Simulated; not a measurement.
# Charge state −2 of S_Cd in CdS (P6_3mc)

How does the lattice of CdS (P6_3mc) respond to S_Cd at charge −2, and which states lie at the filling edge? The model is a cell of 72 host atoms with 1 Cd taken out and 1 S put in.

Program: an electronic-structure code. Level of theory: plane-wave PAW DFT, r2SCAN and PBEsol; relaxation and single points of a defect supercell at fixed charge in a uniform background. Results are calculated unless marked as measured.

**1. Set-up**

The cell holds 72 atoms: 35 Cd and 37 S. Cell: a = 12.492 Å, b = 12.492 Å, c = 13.535 Å, α = 90.0°, β = 90.0°, γ = 120.0°. It derives from CdS (space group P6_3mc). Nearest the centre at fractional (0.444, 0.556, 0.500): S38 at 0.00 Å, S11 at 2.54 Å, S43 at 2.54 Å, S35 at 2.54 Å, S40 at 2.55 Å, Cd9 at 4.15 Å, Cd13 at 4.15 Å, Cd41 at 4.15 Å. The cell carries charge −2.

Coordinates:

```xyz
72
Lattice="12.4917 0.0000 0.0000 -6.2458 10.8181 0.0000 0.0000 0.0000 13.5350" Properties=species:S:1:pos:R:3 pbc="T T T"
Cd    2.0819    1.2020    3.3845
Cd    0.0000    2.4040    0.0007
S     2.0819    1.2020    5.9344
S     0.0000    2.4040    2.5506
Cd    2.0819    1.2020   10.1520
Cd    0.0000    2.4040    6.7682
S     2.0819    1.2020   12.7019
S     0.0000    2.4040    9.3181
Cd    0.0000    4.8080    3.3845
Cd   -2.0819    6.0101    0.0007
S     0.0000    4.8080    5.9344
S    -2.0819    6.0101    2.5506
Cd    0.0000    4.8080   10.1520
Cd   -2.0819    6.0101    6.7682
S     0.0000    4.8080   12.7019
S    -2.0819    6.0101    9.3181
Cd   -2.0819    8.4141    3.3845
Cd   -4.1639    9.6161    0.0007
S    -2.0819    8.4141    5.9344
S    -4.1639    9.6161    2.5506
Cd   -2.0819    8.4141   10.1520
Cd   -4.1639    9.6161    6.7682
S    -2.0819    8.4141   12.7019
S    -4.1639    9.6161    9.3181
Cd    6.2458    1.2020    3.3845
Cd    4.1639    2.4040    0.0007
S     6.2458    1.2020    5.9344
S     4.1639    2.4040    2.5506
Cd    6.2458    1.2020   10.1520
Cd    4.1639    2.4040    6.7682
S     6.2458    1.2020   12.7019
S     4.1639    2.4040    9.3181
Cd    4.1639    4.8080    3.3845
Cd    2.0819    6.0101    0.0007
S     4.1639    4.8080    5.9344
S     2.0819    6.0101    2.5506
Cd    4.1639    4.8080   10.1520
S     2.0819    6.0101    6.7682
S     4.1639    4.8080   12.7019
S     2.0819    6.0101    9.3181
Cd    2.0819    8.4141    3.3845
Cd    0.0000    9.6161    0.0007
S     2.0819    8.4141    5.9344
S     0.0000    9.6161    2.5506
Cd    2.0819    8.4141   10.1520
Cd    0.0000    9.6161    6.7682
S     2.0819    8.4141   12.7019
S     0.0000    9.6161    9.3181
Cd   10.4097    1.2020    3.3845
Cd    8.3278    2.4040    0.0007
S    10.4097    1.2020    5.9344
S     8.3278    2.4040    2.5506
Cd   10.4097    1.2020   10.1520
Cd    8.3278    2.4040    6.7682
S    10.4097    1.2020   12.7019
S     8.3278    2.4040    9.3181
Cd    8.3278    4.8080    3.3845
Cd    6.2458    6.0101    0.0007
S     8.3278    4.8080    5.9344
S     6.2458    6.0101    2.5506
Cd    8.3278    4.8080   10.1520
Cd    6.2458    6.0101    6.7682
S     8.3278    4.8080   12.7019
S     6.2458    6.0101    9.3181
Cd    6.2458    8.4141    3.3845
Cd    4.1639    9.6161    0.0007
S     6.2458    8.4141    5.9344
S     4.1639    9.6161    2.5506
Cd    6.2458    8.4141   10.1520
Cd    4.1639    9.6161    6.7682
S     6.2458    8.4141   12.7019
S     4.1639    9.6161    9.3181
```

Screening for the image-charge correction: ε∞ = (6.29, 6.29, 6.38), ε0 = (9.82, 9.82, 10.49), computed on the host (DFPT, PBEsol, on the r2SCAN cell), and a cell off the functional's own equilibrium shifts the ionic part.

The cell's shortest repeat is 12.5 Å.

**2. Relaxation, r2SCAN**

Each atom starts 0.05 Å or so off its site in a random direction: a symmetric start keeps its symmetry, and would miss off-centre moves and Jahn–Teller distortions. Forces are taken at one point at (¼, ¼, ¼). The cell holds 2 electrons more than the neutral one, with a uniform background that keeps it neutral on the whole.

A first try with fixed occupations did not converge (80 cycles in all, 7.2 s). This run has a Fermi–Dirac width of 0.01 eV.

qm2.relax_smeared/input.yaml reads:

```yaml
crystal:
  lattice:
    - [4.16389211, -3.0e-08, 0.0]
    - [-2.08194603, 3.60603636, 0.0]
    - [0.0, 0.0, 6.76750658]
  atoms:
    - { symbol: Cd, position: [0.66666667, 0.33333333, 0.50010523] }
    - { symbol: Cd, position: [0.33333333, 0.66666667, 0.00010523] }
    - { symbol: S, position: [0.66666667, 0.33333333, 0.87689477] }
    - { symbol: S, position: [0.33333333, 0.66666667, 0.37689477] }
  supercell: [3, 3, 2]
  defects: [{ substitution: { at: 37, symbol: S } }]
total_charge: -2
basis:
  ecutwfc: 500
  xc_grid: 2
hamiltonian:
  xc: r2scan
  pseudopotentials: { kind: paw, paw: { folder: soft_1 } }
kpoints:
  mp_grid: { grid: [1, 1, 1], shift: [0.25, 0.25, 0.25] }
scf:
  occupations: { method: fermi_dirac, width: 0.01 }
  max_iter: 80
output:
  forces: true
  charged_corrections: { epsilon: [6.29, 6.29, 6.38], static_epsilon: [9.82, 9.82, 10.49] }
relax:
  f_tol: 0.02
  max_steps: 80
  random_displacement: { amplitude: 0.05, seed: 6063 }
checkpoint:
  write: "../qm2.relax_smeared.run"
  compress: false
  write_wavefunctions: true
  write_every: 100000
```

Run with:

```bash
> dft run input.yaml --threads 6 --pin off --max-ram 37683MiB --backend cuda --events-out ev --progress --plain --runs-dir out
```

Numbers of over 12 decimals in the logs are rounded to 6 here.

The program printed:

```text
[... repeated set-up lines and file paths are left out, and long positions are rounded to six places ...]
Engine: dft, x86_64-unknown-linux-gnu
Pseudopotentials: kind: paw
Pseudopotential: Cd, paw, valence charge 20, recommended cutoff 500 eV (meta_gga), soft_1/Cd.paw
Pseudopotential: S, paw, valence charge 6, recommended cutoff 500 eV (meta_gga), soft_1/S.paw
Functional definition: r2SCAN
  parameter k0 = 0.174
  parameter k1 = 0.065
  parameter a1 = 4.9479
  exchange = r2scan_x(k0 = k0, k1 = k1, a1 = a1)
  correlation = r2scan_c
device memory: the entry about to start is reckoned to put 8.5 GiB on a device that reports 62.3 GiB free
GPU FFT provider: cuFFT
GPU libraries: cuBLAS 13.8.2, cuFFT 12.4.0, cuSOLVER 12.3.4
Crystal: 72 atoms, lattice volume = 1829.072 Å³
Basis set: ecut = 500 eV, 46549 PW (Γ), exchange–correlation on 192×192×200 points (8 copies of the dense FFT grid, shifted against one another)
Bands: 555, of which v1, the nominal top of the filled ones, is band 462 counted from 1 (461 counted from 0)
Symmetry: 1 space group operations
k-points: 1
Non-local potential: Cd, projectors of the file, l = 0: 3, l = 1: 2, l = 2: 2, l = 3: 1
Non-local potential: S, projectors of the file, l = 0: 2, l = 1: 2, l = 2: 1
PAW form: soft (Blöchl's): semilocal exchange-correlation on the pseudo side does not see the compensation charge
PAW frozen core: Cd, regenerated for the run's functional (the file was generated under x = pbe(κ = 0.804, μ = 0.219515), c = pbe(β = 0.066725))
PAW frozen core: S, regenerated for the run's functional (the file was generated under x = pbe(κ = 0.804, μ = 0.219515), c = pbe(β = 0.066725))
PAW one-centre angular grid: Cd, 590 points (default); XC on 160 Gauss nodes
PAW one-centre angular grid: S, 302 points (default); XC on 160 Gauss nodes
Initial density: superposition of atomic densities (chi_scale 0.1, normalization cell, long waves kept (reshape's long-wave potential 0.36 eV rms))
Initial wavefunctions: pseudopotential atomic-orbital guess
GPU buffer pool allocated for 921600 grid points (all kernels)
GPU transforms: local potential and band sums: pruned to the plane-wave sphere, on 96×96×100
Functional: x = r2scan, c = r2scan; τ floored in thin density (d = 2e-4 eV/Å³)
SCF iter   1: F=—  HF=-322940.365390 eV  |F-HF|=—  |Δ(HF+E_count)|=         —  Δρ=3.10e-2  dr2=4.38e1  dr2_τ=9.50e-1  ethr=3.10e-3  ⟨swp⟩=6.0  Hψ=2014  notcnv=0  defer=46
preconditioner: auto → Resta (q_TF=auto, 2.435 Å⁻¹)  ε∞=4.4  [insulator: Δε(μ)=0.107 eV  Ē_g=11.947 eV  σ=0.010 eV  W_gap=0.99  n_scr=442 (ndim 8)  ℏωp=22.0 eV  f_vac=0.077  D(μ)=1.93/eV (n_scr^D=0)  ε∞_Penn≈4.4]
SCF iter   2: F=—  HF=-322940.882241 eV  |F-HF|=—  |Δ(HF+E_count)|=   5.17e-1  Δρ=2.02e-2  dr2=1.57e1  dr2_τ=1.01e0  ethr=3.10e-3  ⟨swp⟩=3.0  Hψ=985  notcnv=0  defer=82
SCF iter   3: F=—  HF=-322940.002781 eV  |F-HF|=—  |Δ(HF+E_count)|=   8.79e-1  Δρ=1.06e-2  dr2=4.91e0  dr2_τ=9.01e-2  ethr=1.70e-3  ⟨swp⟩=2.0  Hψ=966  notcnv=0  defer=88
SCF iter   4: F=—  HF=-322939.735223 eV  |F-HF|=—  |Δ(HF+E_count)|=   2.68e-1  Δρ=8.19e-3  dr2=2.86e0  dr2_τ=4.74e-2  ethr=5.31e-4  ⟨swp⟩=3.0  Hψ=970  notcnv=0  defer=88
SCF iter   5: F=—  HF=-322939.484879 eV  |F-HF|=—  |Δ(HF+E_count)|=   2.50e-1  Δρ=2.82e-3  dr2=5.97e-1  dr2_τ=8.23e-3  ethr=3.09e-4  ⟨swp⟩=3.0  Hψ=762  notcnv=0  defer=88
SCF iter   6: F=—  HF=-322939.446032 eV  |F-HF|=—  |Δ(HF+E_count)|=   3.88e-2  Δρ=1.85e-3  dr2=9.78e-2  dr2_τ=2.31e-3  ethr=6.46e-5  ⟨swp⟩=4.0  Hψ=661  notcnv=0  defer=83
SCF iter   7: F=—  HF=-322939.452403 eV  |F-HF|=—  |Δ(HF+E_count)|=   6.37e-3  Δρ=8.04e-4  dr2=3.24e-2  dr2_τ=5.09e-4  ethr=1.06e-5  ⟨swp⟩=3.0  Hψ=769  notcnv=0  defer=83
SCF iter   8: F=—  HF=-322939.460444 eV  |F-HF|=—  |Δ(HF+E_count)|=   8.04e-3  Δρ=4.88e-4  dr2=1.46e-2  dr2_τ=1.38e-4  ethr=3.51e-6  ⟨swp⟩=2.0  Hψ=760  notcnv=0  defer=83
SCF iter   9: F=—  HF=-322939.468580 eV  |F-HF|=—  |Δ(HF+E_count)|=   8.14e-3  Δρ=4.20e-4  dr2=8.40e-3  dr2_τ=1.05e-4  ethr=1.58e-6  ⟨swp⟩=2.0  Hψ=759  notcnv=0  defer=83
SCF iter  10: F=—  HF=-322939.466644 eV  |F-HF|=—  |Δ(HF+E_count)|=   1.94e-3  Δρ=3.37e-4  dr2=5.28e-3  dr2_τ=2.36e-5  ethr=9.09e-7  ⟨swp⟩=2.0  Hψ=841  notcnv=0  defer=83
SCF iter  11: F=—  HF=-322939.466416 eV  |F-HF|=—  |Δ(HF+E_count)|=   2.28e-4  Δρ=2.69e-4  dr2=3.84e-3  dr2_τ=1.43e-5  ethr=5.71e-7  ⟨swp⟩=2.0  Hψ=759  notcnv=0  defer=83
SCF iter  12: F=—  HF=-322939.466262 eV  |F-HF|=—  |Δ(HF+E_count)|=   1.54e-4  Δρ=2.02e-4  dr2=1.95e-3  dr2_τ=1.42e-5  ethr=4.15e-7  ⟨swp⟩=2.0  Hψ=475  notcnv=0  defer=83
SCF iter  13: F=—  HF=-322939.466144 eV  |F-HF|=—  |Δ(HF+E_count)|=   1.18e-4  Δρ=2.02e-4  dr2=1.84e-3  dr2_τ=1.14e-5  ethr=2.11e-7  ⟨swp⟩=2.0  Hψ=759  notcnv=0  defer=83
SCF iter  14: F=—  HF=-322939.466036 eV  |F-HF|=—  |Δ(HF+E_count)|=   1.08e-4  Δρ=9.27e-5  dr2=4.81e-4  dr2_τ=2.08e-6  ethr=1.99e-7  ⟨swp⟩=2.0  Hψ=552  notcnv=0  defer=83
SCF iter  15: F=—  HF=-322939.466001 eV  |F-HF|=—  |Δ(HF+E_count)|=   3.47e-5  Δρ=5.01e-5  dr2=1.44e-4  dr2_τ=1.28e-6  ethr=5.21e-8  ⟨swp⟩=2.0  Hψ=761  notcnv=0  defer=83
SCF iter  16: F=—  HF=-322939.465993 eV  |F-HF|=—  |Δ(HF+E_count)|=   8.43e-6  Δρ=2.75e-5  dr2=4.48e-5  dr2_τ=3.29e-7  ethr=1.56e-8  ⟨swp⟩=2.0  Hψ=762  notcnv=0  defer=83
SCF iter  17: F=—  HF=-322939.465994 eV  |F-HF|=—  |Δ(HF+E_count)|=   1.06e-6  Δρ=2.11e-5  dr2=2.27e-5  dr2_τ=1.68e-7  ethr=4.84e-9  ⟨swp⟩=2.0  Hψ=762  notcnv=0  defer=83
SCF iter  18: F=—  HF=-322939.465995 eV  |F-HF|=—  |Δ(HF+E_count)|=   1.03e-6  Δρ=3.66e-5  dr2=2.62e-5  dr2_τ=5.22e-7  ethr=2.46e-9  ⟨swp⟩=2.0  Hψ=871  notcnv=0  defer=83
SCF iter  19: F=-322939.465991 eV  HF=-322939.465993 eV  |F-HF|=2.38e-6  |Δ(HF+E_count)|=   1.55e-6  Δρ=1.06e-5  dr2=4.24e-6  dr2_τ=5.38e-8  ethr=1.08e-9  ⟨swp⟩=2.0  Hψ=1816  notcnv=0
SCF 1 converged in 19 iterations: F = -322939.465991 eV  dr2 = 4.24e-6
  greatest PAW one-centre occupation: 1.002 electrons in one spin orbital (limit 2), on the Cd atom at site 12 (counted from 0), in its partial waves of l = 0
relax step   1: F+E_penalty+E_count = -322939.46599101 eV  Δ(F+E_penalty+E_count) = +0.000e0 eV  max|allowed force component| = 1.226e0 eV/Å  Δτ_max = 0.0000 Å  (19 SCF iters, dr2 threshold 1.00e-5 eV, accepted)
[... the SCF cycles and remarks between the steps are left out from here to the last step ...]
relax step   2: F+E_penalty+E_count = -322940.78797106 eV  Δ(F+E_penalty+E_count) = -1.322e0 eV  max|allowed force component| = 1.767e0 eV/Å  Δτ_max = 0.1743 Å  (8 SCF iters, dr2 threshold 9.40e-5 eV, accepted)
[...]
relax step  11: F+E_penalty+E_count = -322943.95833965 eV  Δ(F+E_penalty+E_count) = -1.335e-1 eV  max|allowed force component| = 5.032e-1 eV/Å  Δτ_max = 0.1945 Å  (6 SCF iters, dr2 threshold 1.00e-4 eV, accepted)
relax step  12: F+E_penalty+E_count = -322944.06429064 eV  Δ(F+E_penalty+E_count) = -1.060e-1 eV  max|allowed force component| = 2.141e-1 eV/Å  Δτ_max = 0.1931 Å  (6 SCF iters, dr2 threshold 1.00e-4 eV, accepted)
relax step  13: F+E_penalty+E_count = -322944.11147665 eV  Δ(F+E_penalty+E_count) = -4.719e-2 eV  max|allowed force component| = 1.708e-1 eV/Å  Δτ_max = 0.2000 Å  (7 SCF iters, dr2 threshold 8.29e-6 eV, accepted)
relax step  14: F+E_penalty+E_count = -322944.11867217 eV  Δ(F+E_penalty+E_count) = -7.196e-3 eV  max|allowed force component| = 1.353e-1 eV/Å  Δτ_max = 0.1251 Å  (7 SCF iters, dr2 threshold 5.28e-6 eV, accepted)
relax step  15: F+E_penalty+E_count = -322944.11514539 eV  Δ(F+E_penalty+E_count) = +3.527e-3 eV  max|allowed force component| = 1.280e-1 eV/Å  Δτ_max = 0.2000 Å  (6 SCF iters, dr2 threshold 1.15e-5 eV, rejected (line search))
relax step  16: F+E_penalty+E_count = -322944.12904914 eV  Δ(F+E_penalty+E_count) = -1.038e-2 eV  max|allowed force component| = 4.345e-2 eV/Å  Δτ_max = 0.0927 Å  (8 SCF iters, accepted)
SCF iter   1: F=—  HF=-322944.011771 eV  |F-HF|=—  |Δ(HF+E_count)|=         —  Δρ=6.64e-4  dr2=4.23e-3  dr2_τ=1.68e-1  ethr=4.57e-6  ⟨swp⟩=6.0  Hψ=1620  notcnv=0  defer=89
SCF iter   2: F=—  HF=-322944.105874 eV  |F-HF|=—  |Δ(HF+E_count)|=   9.41e-2  Δρ=3.08e-4  dr2=8.24e-4  dr2_τ=1.17e-4  ethr=4.57e-7  ⟨swp⟩=3.0  Hψ=1271  notcnv=0  defer=89
SCF iter   3: F=—  HF=-322944.105452 eV  |F-HF|=—  |Δ(HF+E_count)|=   4.22e-4  Δρ=1.81e-4  dr2=3.22e-4  dr2_τ=2.98e-5  ethr=8.91e-8  ⟨swp⟩=2.0  Hψ=905  notcnv=0  defer=89
SCF iter   4: F=—  HF=-322944.103880 eV  |F-HF|=—  |Δ(HF+E_count)|=   1.57e-3  Δρ=2.33e-5  dr2=1.16e-5  dr2_τ=5.44e-7  ethr=3.48e-8  ⟨swp⟩=2.0  Hψ=922  notcnv=0  defer=89
SCF iter   5: F=—  HF=-322944.130157 eV  |F-HF|=—  |Δ(HF+E_count)|=   2.63e-2  Δρ=9.36e-6  dr2=1.63e-6  dr2_τ=4.36e-8  ethr=1.25e-9  ⟨swp⟩=2.0  Hψ=905  notcnv=0  defer=89
SCF iter   6: F=—  HF=-322944.130158 eV  |F-HF|=—  |Δ(HF+E_count)|=   3.73e-7  Δρ=3.33e-6  dr2=2.35e-7  dr2_τ=1.10e-8  ethr=1.76e-10  ⟨swp⟩=2.0  Hψ=905  notcnv=0  defer=89
SCF iter   7: F=-322944.130158 eV  HF=-322944.130158 eV  |F-HF|=4.07e-10  |Δ(HF+E_count)|=   4.54e-9  Δρ=8.37e-7  dr2=2.26e-8  dr2_τ=4.25e-10  ethr=1.08e-11  ⟨swp⟩=4.0  Hψ=1782  notcnv=0
SCF 17 converged in 7 iterations: F = -322944.130158 eV  dr2 = 2.26e-8
relax step  17: F+E_penalty+E_count = -322944.13015782 eV  Δ(F+E_penalty+E_count) = -1.109e-3 eV  max|allowed force component| = 1.344e-2 eV/Å  Δτ_max = 0.0201 Å  (7 SCF iters, accepted)
NSCF: frozen V_eff on 1 k-points
the band table was solved once a step of the walk had ended and its energy, with any forces and stress, was formed, with the checks that follow a solve (2571 applications of the Hamiltonian). They found nothing against the state; [...]
iter 1 solved again at ethr=2.44e-12 eV; its pass at ethr=3.10e-3 eV (dr2=2.26e-8 eV) is discarded
SCF iter   1: F=—  HF=-322944.130158 eV  |F-HF|=—  |Δ(HF+E_count)|=         —  Δρ=8.36e-7  dr2=2.26e-8  dr2_τ=4.24e-10  ethr=2.44e-12  ⟨swp⟩=2.0  Hψ=2004  notcnv=0
SCF iter   2: F=-322944.130158 eV  HF=-322944.130158 eV  |F-HF|=1.98e-9  |Δ(HF+E_count)|=   1.40e-9  Δρ=5.13e-7  dr2=9.24e-9  dr2_τ=1.59e-10  ethr=2.44e-12  ⟨swp⟩=3.0  Hψ=1307  notcnv=0
SCF 18 converged in 2 iterations: F = -322944.130158 eV  dr2 = 9.24e-9
NSCF: frozen V_eff on 1 k-points
the band table was solved once a step of the walk had ended and its energy, with any forces and stress, was formed, with the checks that follow a solve (1974 applications of the Hamiltonian). They found nothing against the state; [...]
SCF converged after 2 iterations
Free energy (F): -322944.130158 eV
Harris-Foulkes:  -322944.130158 eV  (|F-HF|=1.98e-9)
Internal energy: -322944.130158 eV  (E = F + TS)
E sigma→0 (E₀):  -322944.130158 eV
Fermi energy:    7.983494 eV
--- Per-component energies (eV) ---
  E_band       = -19032.451551
  E_kinetic    = 19331.263607
  E_local      = -144967.774297  (includes V_loc(G=0)·N_el)
  E_nonlocal   = 5527.568486
  E_hartree    = 65974.376659
  E_xc         = -8318.093159
  E_vxc        = -10892.566263  (∫ρ·V_xc dr)
  E_paw        = -167098.775129  (= ΣΔE_a)
  E_vpaw       = -20657.468763  (= ΣTr[D̂ρ^β])
  E_aug_tail   = 0.000414  (compensation charges beyond the density's cutoff)
  E_vtau       = 677.772072  (kinetic-family band-sum trace: ∫τ·v_τ [+ j·A + Jᵃ·Aᵃ] dr)
  E_ewald      = -93368.868605
  E_core_change = -23.828135  (= ΣΔE_core)
  E_smearing   = -0.000000  (= −TS)
  E_closure    = 0.000000  (closes the sum)
  E_deformation_potential = -24.771447  (in the stress; not in F)
  Σ components = -322944.130158   (vs F -322944.130158, Δ=0.00e0)
--- Forces (eV/Å), atoms counted from 1 ---
  atom   1  Cd     0.00342024    -0.00130832    -0.00309675
  atom   2  Cd    -0.00275045    -0.00581144    -0.00792768
  [... 6 atoms left out ...]
  atom   9  Cd     0.00453367    -0.00804553    -0.00631939
  [... 1 atom left out ...]
  atom  11  S      0.00323460    -0.00615239     0.00755588
  [... 1 atom left out ...]
  atom  13  Cd     0.00739088     0.00095588    -0.00328280
  [... 21 atoms left out ...]
  atom  35  S     -0.00061751    -0.00400127    -0.00224127
  [... 1 atom left out ...]
  atom  37  Cd     0.00500950     0.00101868    -0.00205687
  atom  38  S     -0.00040245    -0.00937999    -0.00570990
  [... 1 atom left out ...]
  atom  40  S     -0.00707938    -0.00403039    -0.00254030
  atom  41  Cd    -0.00133091    -0.00050133     0.00522896
  [... 1 atom left out ...]
  atom  43  S      0.00199167     0.00491536    -0.00159848
  [... 1 atom left out ...]
  atom  45  Cd    -0.00270965     0.00429458     0.00268995
  [... 27 atoms left out ...]
  max |Σ_I F_I| component: 5.09e-3 eV/Å
--- Charged-cell corrections in eV (Makov–Payne, q = -2.000 e, ε = [9.820, 9.820, 10.490]) ---
  F (periodic)     = -322944.130158  (uncorrected; the corrections below are reported, never added to it)
  E_corr1          = +0.667777  (monopole, q²α_M/2ε̄L, of the cell on which ε is isotropic)
  F Makov-Payne    = -322943.462381  (F + E_corr1; no measured alignment; for a localised charge, not one spread in a band: unchecked)
  no potential alignment in this run, which stands beside a crystal: run the host's input off dft write-host-input, and read the two finished runs by dft place-levels (neither reads a slab, a wire or a sheet, whose cell leaves a vacuum)
--- Band table (eV) ---
  k-point 0: bands = ["-98.0350", "-98.0250", "-98.0009", "-97.9895", [... 547 left out ...] "13.6639", "13.6962", "13.7260", "13.7597"]
--- Relaxed structure (17 steps of the walk, 16 accepted, 0 SCFs on fresh bases) ---
  F+E_penalty+E_count = -322944.13015782 eV   max|allowed force component| = 1.344e-2 eV/Å
  atoms:
    - { symbol: Cd, position: [0.227208, 0.115038, 0.249414] }
    - { symbol: Cd, position: [0.118021, 0.229544, -0.007495] }
    [... 6 atoms left out ...]
    - { symbol: Cd, position: [0.235264, 0.458742, 0.231948] }
    [... 1 atom left out ...]
    - { symbol: S, position: [0.146878, 0.436020, 0.400897] }
    [... 1 atom left out ...]
    - { symbol: Cd, position: [0.234820, 0.445878, 0.717610] }
    [... 21 atoms left out ...]
    - { symbol: S, position: [0.543816, 0.449371, 0.441197] }
    [... 1 atom left out ...]
    - { symbol: Cd, position: [0.558227, 0.443768, 0.753706] }
    - { symbol: S, position: [0.271317, 0.434783, 0.504310] }
    [... 1 atom left out ...]
    - { symbol: S, position: [0.460900, 0.559036, 0.690704] }
    - { symbol: Cd, position: [0.560106, 0.779570, 0.260303] }
    [... 1 atom left out ...]
    - { symbol: S, position: [0.548431, 0.761893, 0.443085] }
    [... 1 atom left out ...]
    - { symbol: Cd, position: [0.556829, 0.772344, 0.751296] }
    [... 27 atoms left out ...]
```

Elapsed: 32 s, on 1 × NVIDIA H100 80GB HBM3 with 6 threads of AMD EPYC 7R13 (Zen 3), shared host; peak memory 3 GiB.

Relaxation path:

```tsv
step	energy less that of the first step (eV)	largest force component (eV/Å)
1	0.0000	1.2261
2	-1.3220	1.7665
3	-2.1398	2.7414
4	-2.9163	2.0830
5	-3.2556	1.5493
6	-3.5240	0.5613
7	-3.7392	0.5085
8	-3.9323	0.5640
9	-4.1462	0.4632
10	-4.3589	0.4910
11	-4.4923	0.5032
12	-4.5983	0.2141
13	-4.6455	0.1708
14	-4.6527	0.1353
15	-4.6492	0.1280
16	-4.6631	0.0434
17	-4.6642	0.0134
```

Relaxation step 15 was tried and not accepted.

The atoms that moved most (Å, from the sites as typed, ahead of the random displacement, the mean shift of all atoms taken out):

```tsv
atom	dx	dy	dz	length
S38	-1.405	-1.303	0.053	1.917
S11	-0.886	-0.088	-0.513	1.027
Cd13	0.151	0.019	-0.444	0.470
Cd14	-0.301	0.203	0.010	0.363
Cd6	0.171	-0.148	0.226	0.320
Cd9	0.077	0.158	-0.250	0.306
S8	0.043	-0.135	0.236	0.275
Cd62	-0.245	-0.003	0.006	0.245
```

The largest force component ends at 0.0134 eV/Å, within the tolerance of 0.02 eV/Å. The energy fell by 4.66 eV, counted from the randomly displaced start.

Neighbours of S38 at the end:

```tsv
atom	distance (Å)
S11	2.098
Cd6	2.509
Cd13	2.937
S40	3.272
Cd14	3.411
S35	3.425
S8	3.717
Cd9	3.744
```

Among the atoms that came to bonding distance: S11–S38 2.10 Å (from 2.54).

(Continued in part 2 of 2.)

[Logs are printed without paths, hosts, clocks, repeated set-up lines and the standing remarks that a program may print on its own settings, such as how far it seeks lower states.]

[Hosts, paths, dates, database ids (printed as entryN), source tags and the programs' standing remarks are cut or masked in the printed files.]

[A defect's name tells the site on which it was built; relaxed atoms can leave that site.]

[For some hosts the program warned that the k-mesh of the response run may be too coarse for force constants and the static dielectric constant; such warnings are not shown here.]
